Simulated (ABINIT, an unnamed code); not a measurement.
## Osmium: vibrational entropy S against temperature, fitted and tested on a withheld row

System: Osmium, 2 Os in the cell, space group P6_3/mmc. Cell as run: a = 2.726, b = 2.726, c = 4.314 Å, angles 90.0, 90.0, 120.0°, 2 atoms.

Method: DFT PBEsol, scalar-relativistic, plane waves, PseudoDojo norm-conserving pseudopotentials (ABINIT 10.8.3). Settings shared by all rows: cutoff 33 Ha, 12×12×6 k-mesh, nonlocal form Legendre, Gaussian occupations, smearing width 0.01 Ha, 3×3×2 q-mesh, DOS mesh 19×19×10. The base run prints -0.71 GPa, mostly the error of a finite basis; the relaxation, with a smoothed and higher cutoff, had brought the cell to rest. These are harmonic frequencies at zero temperature: anharmonic shifts and linewidths and thermal expansion are left out. Spin-orbit coupling is left out, which can matter for the heavy elements here. Electron-phonon sums were run after this but are left out, since no second program bore their λ out within 30 %; a λ that a log prints is not taken as a result. The q mesh stands for a supercell only 8.2 Å across, so branches between the solved wavevectors are rough. The cutoff lies under the value recommended for these files.

Harmonic thermodynamic functions per atom, summed over the density of states scaled to three modes an atom; melting is ignored.

Computed values, one withheld:

```tsv
temperature (K)	vibrational entropy S (J/mol-atom/K)
0	0.00
50	1.75
100	9.06
200	22.45
300	31.74
400	38.62
500	44.04
600	48.51
700	52.31
800	55.61
900	58.53
1000	?
```

What vibrational entropy S should the row at temperature = 1000 K hold? Fit a suitable law to the other rows.

**Law.** At high temperature the harmonic entropy is S = 3R [ln(T/θ₀) + 1] + b/T², with kθ₀ the geometric mean of ħω, so S − 3R ln T is a straight line in 1/T² (3R = 24.943 J/(mol K), T in K). Only rows from 300 K up are used. In symbols, S − 3R ln T = c0 + c1 (10⁴/T²), with vibrational entropy S in J/mol-atom/K.

**Fit.** Least squares on 7 rows: the means are 0.0413953 for 10⁴/T² and -110.965 for S − 3R ln T; the sums about the means are Sxx = 0.00744136 and Sxy = 0.0464467. So c1 = Sxy/Sxx = 6.2417 and c0 = -110.965 − c1 × 0.0413953 = -111.223.

```tsv
temperature (K)	10⁴/T²	S − 3R ln T	computed	fit	computed − fit
300	0.11111	-110.5317	31.74	31.742	-0.002
400	0.0625	-110.8275	38.62	38.615	0.005
500	0.04	-110.9735	44.04	44.040	0.000
600	0.027778	-111.0512	48.51	48.512	-0.002
700	0.020408	-111.0962	52.31	52.311	-0.001
800	0.015625	-111.1269	55.61	55.611	-0.001
900	0.012346	-111.1449	58.53	58.529	0.001
```

The intercept is 3R (1 − ln θ₀), so θ₀ = exp(1 − c0/3R) = 235 K, or 163 cm⁻¹.

**Prediction.** At temperature = 1000 K, 10⁴/T² = 0.01, the fit gives S − 3R ln T = -111.1606, so the law predicts 61.142 J/mol-atom/K. The computed value is 61.14 J/mol-atom/K, within one unit of its last digit of the prediction. The row lies beyond the fitted rows, so this is an extrapolation.

Measured cost of this study's runs, whether or not they are used above (ABINIT, PBEsol, Os, 2 atoms, k-mesh 12×12×6, cutoff 33 Ha), on shared hosts:

| run | q-mesh | hardware | wall time |
| --- | --- | --- | --- |
| single point | – | 16 MPI ranks of Arm Neoverse V2 | 9.6 s |
| phonons by linear response | 3×3×2 | 16 MPI ranks of Arm Neoverse V2 | 16 min |
| phonon density of states | 3×3×2 | 1 thread of Arm Neoverse V2 | 0.73 s |

Each time is that of one step. Some steps read the files of earlier runs, which need not all be listed here.

[Host names and launcher messages were left out of these logs when they were recorded.]

[Logs are printed without paths, hosts, clocks, repeated set-up lines and the standing remarks that a program may print on its own settings, such as how far it seeks lower states.]

[Hosts, paths, dates, database ids (printed as entryN), source tags and the programs' standing remarks are cut or masked in the printed files.]
